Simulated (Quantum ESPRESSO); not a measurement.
# Sn K-edge XANES of Sn (Fd-3m)

What does one-electron theory with a core hole give for the Sn K edge of Sn (Fd-3m)?

Calculated with Quantum ESPRESSO 7.5; X-ray absorption near-edge structure, plane-wave PAW PBE, one-electron final states by a Lanczos continued fraction.

The database entry behind the starting cell differs from later determinations by our own check (about 0.3 % short, nanocrystals), so it need not match the best structure at ambient conditions.

## Step 1: Set-up

The structure is cubic, space group Fd-3m (No. 227). The conventional cell has a = 6.467 Å, b = 6.467 Å, c = 6.467 Å, α = 90.00°, β = 90.00°, γ = 90.00°. Nearest to Sn lie 4 Sn at 2.80 Å.

Coordinates:

```cif
data_structure
_symmetry_space_group_name_H-M 'Fd-3m:1'
_symmetry_Int_Tables_number 227
_cell_length_a 6.4667
_cell_length_b 6.4667
_cell_length_c 6.4667
_cell_angle_alpha 90.000
_cell_angle_beta 90.000
_cell_angle_gamma 90.000
_cell_volume 270.42
loop_
_atom_site_label
_atom_site_type_symbol
_atom_site_symmetry_multiplicity
_atom_site_Wyckoff_symbol
_atom_site_fract_x
_atom_site_fract_y
_atom_site_fract_z
_atom_site_occupancy
Sn1 Sn 8 a 0.25000 0.25000 0.25000 1
```

## Step 2: Ground state of the crystal

The ground state comes first: it tells whether the system has a gap, which decides how the excited electron is treated.

The input, scf.in:

```
&control
   calculation='scf', prefix='x', pseudo_dir='../pp', outdir='tmp', tprnfor=.true.
/
&system
   ibrav=0, nat=2, ntyp=2, nbnd=18
   ecutwfc=48, ecutrho=280
   occupations='smearing', smearing='mv', degauss=0.015
/
&electrons
   conv_thr=2.0e-08, electron_maxstep=120
   mixing_beta=0.5
/
ATOMIC_SPECIES
Sn3 1.0 Sn.pbe-dn-kjpaw.UPF
Sn 1.0 Sn.pbe-dn-kjpaw.UPF
CELL_PARAMETERS angstrom
  0.00000000 3.23334280 3.23334280
  3.23334280 0.00000000 3.23334280
  3.23334280 3.23334280 0.00000000
ATOMIC_POSITIONS crystal
Sn3  0.75000000 0.75000000 0.75000000
Sn   0.50000000 0.50000000 0.50000000
K_POINTS automatic
7 7 7 0 0 0
```

The input, Sn.pbe-dn-kjpaw.ld1.in:

```
&input
   title='Sn', zed=50., rel=1, iswitch=3, dft='PBE',
   config='[Kr] 5s2 5p2 4d10'
/
&inputp
   file_pseudopw='Sn.pbe-dn-kjpaw.UPF', author='',
   lpaw=.true.,
   pseudotype=3,
   lloc=-1,
   rcloc=1.9,
   which_augfun='PSQ',
   rmatch_augfun_nc=.true.,
   nlcc=.true.,
   new_core_ps=.true.,
   rcore=1.2,
   tm=.true.,
   lgipaw_reconstruction=.true., use_paw_as_gipaw=.true.
/
6
5S  1  0  2.00  0.00  1.80  2.00  0.0
5S  1  0  0.00  3.00  1.80  2.00  0.0
5P  2  1  2.00  0.00  2.00  2.30  0.0
5P  2  1  0.00  6.00  2.00  2.30  0.0
4D  3  2 10.00  0.00  1.30  1.60  0.0
4D  3  2  0.00  4.50  1.30  1.60  0.0
```

The run is started by

```bash
OMP_NUM_THREADS=1 mpirun --oversubscribe --bind-to none -np 4 pw.x -nk 4 -in scf.in > scf.out
```

Output:

```text
     [... banner and references ...]
using ibrav=0 with symmetry is DISCOURAGED, use correct ibrav instead

     G-vector sticks info
     --------------------

     Using Slab Decomposition

     bravais-lattice index     =            0
     lattice parameter (alat)  =       8.6410  a.u.
     unit-cell volume          =     456.2279 (a.u.)^3
     number of atoms/cell      =            2
     number of atomic types    =            2
     number of electrons       =        28.00
     number of Kohn-Sham states=           18
     kinetic-energy cutoff     =      48.0000  Ry
     charge density cutoff     =     280.0000  Ry
     scf convergence threshold =      2.0E-08
     mixing beta               =       0.5000
     number of iterations used =            8  plain     mixing
     Exchange-correlation= SLA  PW   PBX  PBC
                           (   1   4   3   4   0   0   0)

     celldm(1)=   8.641032  celldm(2)=   0.000000  celldm(3)=   0.000000
     celldm(4)=   0.000000  celldm(5)=   0.000000  celldm(6)=   0.000000

     crystal axes: (cart. coord. in units of alat)
               a(1) = (   0.000000   0.707107   0.707107 )
               a(2) = (   0.707107   0.000000   0.707107 )
               a(3) = (   0.707107   0.707107   0.000000 )

     reciprocal axes: (cart. coord. in units 2 pi/alat)
               b(1) = ( -0.707107  0.707107  0.707107 )
               b(2) = (  0.707107 -0.707107  0.707107 )
               b(3) = (  0.707107  0.707107 -0.707107 )

     PseudoPot. #1 for Sn:     Pseudo is Projector augmented-wave + core cor, Zval = 14.0

     PseudoPot. #2 for Sn:     Pseudo is Projector augmented-wave + core cor, Zval = 14.0

     atomic species   valence    mass     pseudopotential
     Sn3              14.00     1.00000     Sn( 1.00)
     Sn               14.00     1.00000     Sn( 1.00)

     24 Sym. Ops. (no inversion) found

   Cartesian axes

     site n.     atom                  positions (alat units)
         1        Sn3    tau(   1) = (   1.0606602   1.0606602   1.0606602  )
         2        Sn     tau(   2) = (   0.7071068   0.7071068   0.7071068  )

     number of k points=    20  Marzari-Vanderbilt smearing, width (Ry)=  0.0150
                       cart. coord. in units 2pi/alat
        k(    1) = (   0.0000000   0.0000000   0.0000000), wk =   0.0058309
        k(    2) = (   0.1010153   0.1010153  -0.1010153), wk =   0.0466472
        k(    3) = (   0.2020305   0.2020305  -0.2020305), wk =   0.0466472
        k(    4) = (   0.3030458   0.3030458  -0.3030458), wk =   0.0466472
        k(    5) = (   0.2020305  -0.0000000   0.0000000), wk =   0.0349854
[...]
k(   18) = (  -0.2020305  -0.4040610   0.6060915), wk =   0.2798834
        k(   19) = (  -0.1010153  -0.5050763   0.7071068), wk =   0.1399417
        k(   20) = (  -0.0000000  -0.4040610   0.6060915), wk =   0.1399417

     Dense  grid:    35989 G-vectors     FFT dimensions: (  48,  48,  48)

     Smooth grid:    20395 G-vectors     FFT dimensions: (  40,  40,  40)

     Initial potential from superposition of free atoms

     starting charge      27.9972, renormalised to      28.0000
     Starting wfcs are   18 randomized atomic wfcs
     Checking if some PAW data can be deallocated...

     per-process dynamical memory:    56.8 Mb

     Self-consistent Calculation

     iteration #  1     ecut=    48.00 Ry     beta= 0.50
     Davidson diagonalization with overlap
     ethr =  1.00E-02,  avg # of iterations =  3.9

     Threshold (ethr) on eigenvalues was too large:
     Diagonalizing with lowered threshold

     Davidson diagonalization with overlap
     ethr =  7.46E-05,  avg # of iterations =  3.7

     total energy              =    -884.09677985 Ry
     estimated scf accuracy    <       0.02592740 Ry

     iteration #  2     ecut=    48.00 Ry     beta= 0.50
     Davidson diagonalization with overlap
[...]
total energy              =    -884.09703786 Ry
     estimated scf accuracy    <       0.00003668 Ry

     iteration #  4     ecut=    48.00 Ry     beta= 0.50
     Davidson diagonalization with overlap
     ethr =  1.31E-07,  avg # of iterations =  3.2

     total energy              =    -884.09705731 Ry
     estimated scf accuracy    <       0.00001313 Ry

     iteration #  5     ecut=    48.00 Ry     beta= 0.50
     Davidson diagonalization with overlap
     ethr =  4.69E-08,  avg # of iterations =  2.0

     total energy              =    -884.09705954 Ry
     estimated scf accuracy    <       0.00000120 Ry

     iteration #  6     ecut=    48.00 Ry     beta= 0.50
     Davidson diagonalization with overlap
     ethr =  4.28E-09,  avg # of iterations =  2.0

     total energy              =    -884.09705970 Ry
     estimated scf accuracy    <       0.00000004 Ry

     iteration #  7     ecut=    48.00 Ry     beta= 0.50
     Davidson diagonalization with overlap
     ethr =  1.38E-10,  avg # of iterations =  2.5

     End of self-consistent calculation

          k = 0.0000 0.0000 0.0000 (  2637 PWs)   bands (ev):

   -13.6721 -13.6721 -13.6721 -13.6125 -13.6125 -13.2934 -13.2934 -13.2934
   -13.2846 -13.2846  -2.6308   7.4874   8.1344   8.1344   8.1344  10.2157
    10.2157  10.2157

          k = 0.1010 0.1010-0.1010 (  2574 PWs)   bands (ev):

   -13.6858 -13.6858 -13.6671 -13.5931 -13.5931 -13.3201 -13.3201 -13.2997
   -13.2614 -13.2614  -2.4321   5.6192   7.7769   7.7769   8.6713  10.6737
    10.6737  11.1434

          k = 0.2020 0.2020-0.2020 (  2563 PWs)   bands (ev):

   -13.7017 -13.7017 -13.6557 -13.5657 -13.5657 -13.3441 -13.3441 -13.3141
[...]
11.2131  13.1453

          k = 0.3030 0.3030-0.3030 (  2563 PWs)   bands (ev):

[...]
11.2947  13.7865

          k = 0.2020-0.0000 0.0000 (  2585 PWs)   bands (ev):

[...]
11.4315  11.4315

          k = 0.3030 0.1010-0.1010 (  2563 PWs)   bands (ev):

[...]
k = 0.4041 0.2020-0.2020 (  2549 PWs)   bands (ev):

[...]
k =-0.2020-0.4041 0.4041 (  2564 PWs)   bands (ev):

[...]
k =-0.1010-0.3030 0.3030 (  2567 PWs)   bands (ev):

[...]
k =-0.0000-0.2020 0.2020 (  2597 PWs)   bands (ev):

[...]
k = 0.4041-0.0000 0.0000 (  2558 PWs)   bands (ev):

[...]
k = 0.5051 0.1010-0.1010 (  2564 PWs)   bands (ev):

[...]
k =-0.1010-0.5051 0.5051 (  2559 PWs)   bands (ev):

[...]
k = 0.0000-0.4041 0.4041 (  2554 PWs)   bands (ev):

[...]
k = 0.6061-0.0000 0.0000 (  2554 PWs)   bands (ev):

[...]
k =-0.0000-0.6061 0.6061 (  2548 PWs)   bands (ev):

[...]
k = 0.4041 0.2020 0.0000 (  2567 PWs)   bands (ev):

[...]
k =-0.2020-0.4041 0.6061 (  2563 PWs)   bands (ev):

[...]
12.4275  13.5908

          k =-0.1010-0.5051 0.7071 (  2562 PWs)   bands (ev):

[...]
-13.2069 -13.2048  -0.1760   1.2939   5.0878   5.4217   9.9430  10.1940
    13.0078  14.6931

          k =-0.0000-0.4041 0.6061 (  2547 PWs)   bands (ev):

   -13.7473 -13.7343 -13.5628 -13.4931 -13.4748 -13.4413 -13.4356 -13.3808
   -13.2055 -13.1927   0.1044   1.0066   4.6702   5.4915  10.2786  12.0165
    12.6306  12.6332

     the Fermi energy is     7.9671 ev

!    total energy              =    -884.09705972 Ry
     total all-electron energy =    -24709.352638 Ry
     estimated scf accuracy    <          6.3E-09 Ry
     smearing contrib. (-TS)   =       0.00022576 Ry
     internal energy E=F+TS    =    -884.09728547 Ry

     The total energy is F=E-TS. E is the sum of the following terms:
     one-electron contribution =    -145.48812138 Ry
     hartree contribution      =      92.43209273 Ry
     xc contribution           =     -96.32819330 Ry
     ewald contribution        =    -172.79697961 Ry
     one-center paw contrib.   =    -561.91608391 Ry

     convergence has been achieved in   7 iterations

     Forces acting on atoms (cartesian axes, Ry/au):

     atom    1 type  1   force =    -0.00000000    0.00000000    0.00000000
     atom    2 type  2   force =    -0.00000000    0.00000000    0.00000000

     Total force =     0.000000     Total SCF correction =     0.000000

     XML data file, charge density, pseudopotentials, collected wavefunctions

=------------------------------------------------------------------------------=
   JOB DONE.
=------------------------------------------------------------------------------=
```

The job ended after 8 s (4 MPI ranks of Intel Xeon Platinum 8488C (Sapphire Rapids), shared host; peak memory 0.1 GiB).

Absorbing atoms carry a label of their own (element plus a letter or digit), as the spectrum program needs them as separate species.

On this mesh the highest filled and lowest empty levels lie 0.32 eV apart, but the smearing tails reach them, so the set-up went on as for a metal, with the excited electron kept in a neutral cell.

## Step 3: Spectrum without a core hole, Sn atom 1

Without a hole the spectrum is the empty density of states of the right symmetry on the absorber, weighted by matrix elements. It needs only the small cell and serves as the baseline.

The absorber has 4 Sn at 2.80 Å (tetrahedral, site symmetry -43m).

The input, xspectra.in:

```
&input_xspectra
   calculation='xanes_dipole', edge='K'
   prefix='x', outdir='tmp', xiabs=1, xe0=7.9671
   xonly_plot=.false., x_save_file='xanes.sav'
   xniter=3000, xcheck_conv=20, xerror=0.005
   xcoordcrys=.false., xepsilon(1)=1, xepsilon(2)=0, xepsilon(3)=0
/
&plot
   xnepoint=501, xemin=-10, xemax=70, terminator=.true., cut_occ_states=.true.
   xgamma=0.4
/
&pseudos
   filecore='../Sn.wfc'
/
&cut_occ
   cut_desmooth=0.1, cut_stepl=0.05, cut_stepu=0.05, cut_ierror=1e-5
/
6 6 6 0 0 0
```

The run is started by

```bash
OMP_NUM_THREADS=1 mpirun --oversubscribe --bind-to none -np 4 xspectra.x -nk 4 -in xspectra.in > xspectra.out
```

Output:

```text
     [... banner and references ...]
Reading input_file

     calculation: xanes_dipole

     xepsilon  [cartesian coordinates]:   1.000000   0.000000   0.000000

     xonly_plot: FALSE
        => complete calculation: Lanczos + spectrum plot

     filecore (core-wavefunction file): ../Sn.wfc

     main plot parameters:
        cut_occ_states: TRUE
        gamma_mode:  constant
        -> using xgamma [eV]:  0.40
        xemin [eV]: -10.00
        xemax [eV]:  70.00
        xnepoint:  501
        xe0 [eV]:   7.967100 (energy zero read in input file)

[...]
x_save_file name:
     ->  xanes.sav
     x_save_file version:  2

     ... End STEP 1 ...

     ... Begin STEP 2 ...

     The spectrum is calculated using the following parameters:
        xe0 [eV]:    7.9671
        the occupied states are elimintate from the spectrum
        xemin [eV]: -10.00
        xemax [eV]:  70.00
        xnepoint:  501
        constant broadening parameter [eV]:    0.400
        Core level energy [eV]: -0.2920E+05
         (from electron binding energy of neutral atoms in X-ray data booklet)

     Cross-section successfully written in xanes.dat

     ... End STEP 2 ...

                                END JOB XSpectra
```

Wall time 41 s (4 MPI ranks); peak memory 0.09 GiB.

The core hole lives too briefly for so narrow a line (tabulated full width 8.5 eV). The run keeps xgamma small, and the tables are broadened afterwards: Lorentzian half width 4.25 eV (not a setting of the program: the run's 0.4 eV curve was folded afterwards with a further Lorentzian).

The Sn K spectrum, Sn atom 1, no core hole (energy from the energy zero of the input (xe0, at the border of filled and empty states); intensity scaled to a mean of 1 over the first 20 eV; folded afterwards to Lorentzian half width 4.25 eV; the points at xe0, where the cut of filled states can leave a spike, are interpolated):

```csv
E (eV),intensity
-2.00,0.39
-1.25,0.45
-0.50,0.52
0.25,0.59
1.00,0.67
1.75,0.75
2.50,0.82
3.25,0.89
4.00,0.95
4.75,0.99
5.50,1.03
6.25,1.05
7.00,1.07
7.75,1.08
8.50,1.09
9.25,1.09
10.00,1.08
10.75,1.07
11.50,1.06
12.25,1.05
13.00,1.04
13.75,1.03
14.50,1.03
15.25,1.03
16.00,1.04
16.75,1.06
17.50,1.07
18.25,1.09
19.00,1.11
19.75,1.12
20.50,1.13
21.25,1.13
22.00,1.13
22.75,1.13
23.50,1.13
24.25,1.14
25.00,1.15
25.75,1.16
26.50,1.18
27.25,1.19
28.00,1.20
28.75,1.21
29.50,1.21
30.25,1.22
31.00,1.23
31.75,1.23
```

Main maxima below 30 eV (height): 9.0 eV (1.09). A K edge sees empty p states on the absorber.

## Step 4: Supercell without a hole, the energy reference

The photon energy needs a difference of total energies, so the cell and mesh of the coming hole run are first run without a hole.

The input, scf.in:

```
&control
   calculation='scf', prefix='x', pseudo_dir='../pp', outdir='tmp', tprnfor=.true.
/
&system
   ibrav=0, nat=8, ntyp=1, nbnd=69
   ecutwfc=48, ecutrho=280
   occupations='smearing', smearing='mv', degauss=0.015
/
&electrons
   conv_thr=8.0e-08, electron_maxstep=120
   mixing_beta=0.5
/
ATOMIC_SPECIES
Sn 1.0 Sn.pbe-dn-kjpaw.UPF
CELL_PARAMETERS angstrom
  0.00000000 -6.46668560 0.00000000
  -6.46668560 0.00000000 0.00000000
  0.00000000 0.00000000 -6.46668560
ATOMIC_POSITIONS crystal
Sn   0.25000000 0.25000000 0.25000000
Sn   0.75000000 0.25000000 0.75000000
Sn   0.25000000 0.75000000 0.75000000
Sn   0.75000000 0.75000000 0.25000000
Sn   0.50000000 0.50000000 0.50000000
Sn   0.00000000 0.50000000 0.00000000
Sn   0.50000000 0.00000000 0.00000000
Sn   0.00000000 0.00000000 0.50000000
K_POINTS automatic
4 4 4 0 0 0
```

The run is started by

```bash
OMP_NUM_THREADS=1 mpirun --oversubscribe --bind-to none -np 4 pw.x -nk 4 -in scf.in > scf.out
```

Output:

```text
     [... banner and references ...]
[banner, memory and clock lines left out]
Found identity + ( -0.5000  0.0000 -0.5000) symmetry
     This is a supercell, fractional translations are disabled
     using ibrav=0 with symmetry is DISCOURAGED, use correct ibrav instead

     G-vector sticks info

     bravais-lattice index     =            0
     lattice parameter (alat)  =      12.2203  a.u.
     unit-cell volume          =    1824.9116 (a.u.)^3
[...]
atom    3 type  1   force =    -0.00000780    0.00000780   -0.00000780
[...]
atom    7 type  1   force =    -0.00000000   -0.00000000   -0.00000000
     atom    8 type  1   force =    -0.00000000   -0.00000000   -0.00000000

     Total force =     0.000027     Total SCF correction =     0.000162
     SCF correction compared to forces is large: reduce conv_thr to get better values

     XML data file, charge density, pseudopotentials, collected wavefunctions
[key lines of the parts left out:]
!    total energy              =   -3536.39095868 Ry
the Fermi energy is     8.0129 ev
convergence has been achieved in   7 iterations
```

The job ended after 43 s (4 MPI ranks; peak memory 0.32 GiB).

Reference energy: -1344751.514 eV with the cores included.

## Step 5: The atom with a core hole

The frozen core must hold the hole, so the absorber gets a data set of its own.

The input, Sn.pbe-dn-kjpaw-1sch.ld1.in:

```
&input
   title='Sn', zed=50., rel=1, iswitch=3, dft='PBE',
   config='1s1 2s2 2p6 3s2 3p6 3d10 4s2 4p6 5s2 5p3 4d10'
/
&inputp
   file_pseudopw='Sn.pbe-dn-kjpaw-1sch.UPF', author='',
   lpaw=.true.,
   pseudotype=3,
   lloc=-1,
   rcloc=1.9,
   which_augfun='PSQ',
   rmatch_augfun_nc=.true.,
   nlcc=.true.,
   new_core_ps=.true.,
   rcore=1.2,
   tm=.true.,
   zval=15,
   lgipaw_reconstruction=.true., use_paw_as_gipaw=.true.
/
6
5S  1  0  2.00  0.00  1.80  2.00  0.0
5S  1  0  0.00  3.00  1.80  2.00  0.0
5P  2  1  3.00  0.00  2.00  2.30  0.0
5P  2  1  0.00  6.00  2.00  2.30  0.0
4D  3  2  10.00  0.00  1.30  1.60  0.0
4D  3  2  0.00  4.50  1.30  1.60  0.0
```

The run is started by

```bash
ld1.x < Sn.pbe-dn-kjpaw-1sch.ld1.in > Sn.pbe-dn-kjpaw-1sch.ld1.out
```

Output:

```text
     [... banner and references ...]
PAW data will be used for GIPAW calculation
     --------------------------- All-electron run ----------------------------

     Sn
     scalar relativistic calculation

     atomic number is 50.00
     dft =PBE   lsd =0 sic =0 latt =0  beta=0.20 tr2=1.0E-14
     Exchange-correlation= PBE
                           (   1   4   3   4   0   0   0)
     mesh =1243 r(mesh) = 100.78374 a.u. xmin = -7.00 dx = 0.01250
     1 Ry =  13.60569312 eV, c = 137.03599908

     n l     nl                  e(Ry)          e(Ha)          e(eV)
     1 0     1S 1( 1.00)     -2180.9925     -1090.4963    -29673.9148
     2 0     2S 1( 2.00)      -334.6967      -167.3484     -4553.7811
     2 1     2P 1( 6.00)      -303.7231      -151.8616     -4132.3634
[...]
3 2     3D 1(10.00)       -38.0111       -19.0055      -517.1672
[...]
4 2     4D 1(10.00)        -2.4814        -1.2407       -33.7611

     final scf error:  2.8E-15 reached in  32 iterations

     Etot =  -10198.979280 Ry,   -5099.489640 Ha, -138764.182253 eV

     Ekin =   10573.698347 Ry,    5286.849173 Ha,  143862.494880 eV
     Encl =  -25157.614956 Ry,  -12578.807478 Ha, -342286.788793 eV
     Eh   =    4681.399353 Ry,    2340.699676 Ha,   63693.682983 eV
     Exc  =    -296.462024 Ry,    -148.231012 Ha,   -4033.571323 eV

     normalization and overlap integrals

     s(1S/1S) =  1.000000  <r> =   0.0289  <r2> =    0.0011  r(max) =   0.0188
     s(1S/2S) = -0.013492
     s(1S/3S) = -0.005665
     s(1S/4S) = -0.002541
[...]
s(2S/2S) =  1.000000  <r> =   0.1237  <r2> =    0.0180  r(max) =   0.1041
[...]
s(2P/2P) =  1.000000  <r> =   0.1074  <r2> =    0.0141  r(max) =   0.0832
[...]
Encl =  -25157.614956 Ry,  -12578.807478 Ha, -342286.788793 eV
     Eh   =    4681.399353 Ry,    2340.699676 Ha,   63693.682983 eV
     Exc  =    -296.462024 Ry,    -148.231012 Ha,   -4033.571323 eV

     normalization and overlap integrals

[...]
s(3S/5S) = -0.000332
[...]
s(3P/5P) = -0.000223
     s(3D/3D) =  1.000000  <r> =   0.3052  <r2> =    0.1104  r(max) =   0.2436
     s(3D/4D) = -0.000573
     s(4S/4S) =  1.000000  <r> =   0.7959  <r2> =    0.7164  r(max) =   0.7229
     s(4S/5S) = -0.000207
     s(4P/4P) =  1.000000  <r> =   0.8532  <r2> =    0.8309  r(max) =   0.7599
     s(4P/5P) = -0.000138
     s(5S/5S) =  1.000000  <r> =   2.2435  <r2> =    5.7341  r(max) =   1.9165
     s(5P/5P) =  1.000000  <r> =   2.9180  <r2> =    9.9268  r(max) =   2.3408
     s(4D/4D) =  1.000000  <r> =   1.0285  <r2> =    1.2503  r(max) =   0.8504

     ------------------------ End of All-electron run ------------------------

     ---------------------- Testing the pseudopotential ----------------------

     Sn
     scalar relativistic calculation

     atomic number is 50.00   valence charge is 15.00
     dft = SLA  PW   PBX  PBC   lsd =0 sic =0 latt =0  beta=0.20 tr2=1.0E-14
     mesh =1243 r(mesh) = 100.78374 xmin = -7.00 dx = 0.01250

     n l     nl             e AE (Ry)        e PS (Ry)    De AE-PS (Ry)
     1 0     5S   1( 2.00)       -0.92874       -0.92875        0.00000
     2 1     5P   1( 3.00)       -0.35640       -0.35640        0.00000
     3 2     4D   1(10.00)       -2.48140       -2.48140        0.00000

     eps = 5.6E-15  iter =  3

     Etot =  -10198.979280 Ry,   -5099.489640 Ha, -138764.182253 eV
     Etotps =  -431.942062 Ry,    -215.971031 Ha,   -5876.871145 eV

     Ekin =     295.005785 Ry,     147.502892 Ha,    4013.758174 eV
     Encl =    -570.925597 Ry,    -285.462799 Ha,   -7767.838470 eV
     Ehrt =     140.439769 Ry,      70.219885 Ha,    1910.780405 eV
     Ecxc =    -296.462019 Ry,    -148.231010 Ha,   -4033.571253 eV
     (Ecc =     -24.064214 Ry,     -12.032107 Ha,    -327.410309 eV)

     ---------------------- End of pseudopotential test ----------------------
```

It took 1.1 s on 1 MPI rank; peak memory 0.13 GiB.

Removing the core electron and adding it to the valence shell costs the free atom 29326.1 eV.

(Part 1 of 4 ends here.)

[Banner, clock and machine lines of the logs are left out without a mark of their own.]

[Logs are printed without paths, hosts, clocks, repeated set-up lines and the standing remarks that a program may print on its own settings, such as how far it seeks lower states.]

[Hosts, paths, dates, database ids (printed as entryN), source tags and the programs' standing remarks are cut or masked in the printed files.]

[Lists of maxima count a maximum above −3 eV only where it reaches 4 % of the highest in the window and stands out from its surroundings by 2 % of it (1.5 % where it reaches 55 %); shoulders and weaker maxima are passed over, and of the rest the first, up to two pre-edge ones and the few strongest are named.]
